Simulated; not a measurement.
# Calculated records

**λ, α²F and ρ(T) of Rh (Fm-3m)**

The structure is cubic, space group Fm-3m (No. 225). Conventional cell: a = 3.830 Å, b = 3.830 Å, c = 3.830 Å, α = 90.00°, β = 90.00°, γ = 90.00°. Nearest to Rh lie 12 Rh at 2.71 Å.

```
method                                          : DFT PBE, scalar-relativistic, plane waves, PAW
program                                         : unnamed code
settings of one run                             : cutoff 420 eV, 18×18×18 k-mesh, Methfessel-Paxton occupations, smearing width 0.2 eV, 24×24×24 scattering mesh, 6×6×6 q-mesh
cost                                            : 8 runs, 17 min in all on 4 threads of Intel Xeon Platinum 8488C (Sapphire Rapids), shared host (the runs of this entry)
notes                                           : The resistivity is not converged: the component that moves most changes by 13 % between the two finest meshes at 300 K. In the run quoted no mode is imaginary at the wavevectors of the 6×6×6 mesh; wavevectors off that mesh are interpolated. Only scattering by harmonic phonons counts; impurities, grain boundaries and thermal expansion are left out.
run                                             : PBE, q 6×6×6, k 18×18×18, scattering 24×24×24
coupling constant λ                             : 0.389
log mean phonon energy ħω_log                   : 20.7 meV
states at the Fermi level                       : 0.662 states/eV/spin/cell
resistivity at 300 K                            : 5.05 μΩ cm
Drude plasma energy                             : 9.62 eV
resistivity times mean free path                : 3.41 × 10⁻¹⁶ Ω m²
Hall coefficient at 300 K                       : 7.2 × 10⁻¹¹ m³/C
change between its two finest scattering meshes : λ 0 %, resistivity at 300 K 13 %
time of that run                                : 13 min
```

On the last rung that gave a resistivity at the base settings (q 6×6×6, k 18×18×18, scattering 24×24×24), Rh (Fm-3m) has λ = 0.39 and a phonon-limited resistivity of 5.05 μΩ cm at 300 K. The Sommerfeld coefficient follows from γ = (π²/3) k_B² N(E_F)(1 + λ) with both spins counted, 4.33 with the factor and 3.12 without (mJ/(mol K²), run with q 6×6×6, k 18×18×18, scattering 24×24×24).

[Logs are printed without paths, hosts, clocks, repeated set-up lines and the standing remarks that a program may print on its own settings, such as how far it seeks lower states.]

[Hosts, paths, dates, database ids (printed as entryN), source tags and the programs' standing remarks are cut or masked in the printed files.]
